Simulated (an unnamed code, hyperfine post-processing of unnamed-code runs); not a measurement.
# A contact shift by hand: 7Li in LiFePO4

A spin-polarised calculation (DFT, PBEsol+U, plane-wave PAW, default files (PAW set soft_2), collinear spin, scalar-relativistic; the unnamed code) with all Fe moments parallel (S = 2 each) puts a spin density ρ↑ − ρ↓ of 0.002196 e/Å³, counted along the moments, at one Li nucleus (4 Fe through links of 103° (1), 113 to 121° (2) and 124° (1)). Take g = 2, spin-only moments and Θ = 0 K (a pure Curie law); γ/2π of 7Li is 16.5483 MHz/T.

**Task.** Find the contact field, the hyperfine constant and the contact shift at 320 K and 290 K, supposing that the crystal is a paramagnet with these local moments at both.

1. A spin density ρ_s carries a moment density μB ρ_s, and the contact field is B_c = (2μ₀/3) μB ρ_s. For 1 e/Å³ that is 7.769 T, so B_c = 0.01706 T.

2. With H = A S·I summed over the ions, A = γB_c/(2πS) = 16.5483 × 0.01706 / 2 = 0.141 MHz.

3. In a field B0 the paramagnet reaches only a fraction of saturation, M/M_sat = g μB (S + 1) B0 / [3 k_B (T − Θ)]. At 320 K this is 4.1982e-03 per tesla, or 1.97 % at 4.7 T.

4. The shift is that fraction of B_c over B0, so B0 drops out: δ = 0.01706 × 4.1982e-03 × 10⁶ = 72 ppm at 320 K.

5. At 290 K it scales by (320 − Θ)/(290 − Θ) = 1.103, to 79 ppm.

6. The sign says that the spin at the nucleus is parallel to the Fe moments, as where half-filled orbitals delocalise onto the site. Over this level and the 2 others of the session's ladder with the same moment and an open gap (any hybrids aside), the field runs from 0.00641 to 0.0171 T. Spin flips in this cell gave a rough Θ of -40 K, not relied on, which would scale the first shift by 0.89. Orbital and pseudocontact parts are not included.

Measured cost: 2.9 min on 4 threads of Arm Neoverse V2, shared host (unnamed code, SCF and fields at the nuclei, PBEsol+U, spin-polarised, LiFePO4, 28 atoms, k-mesh 5×4×3, cutoff 420 eV).

[Hosts, paths, dates, database ids (printed as entryN), source tags and the programs' standing remarks are cut or masked in the printed files.]
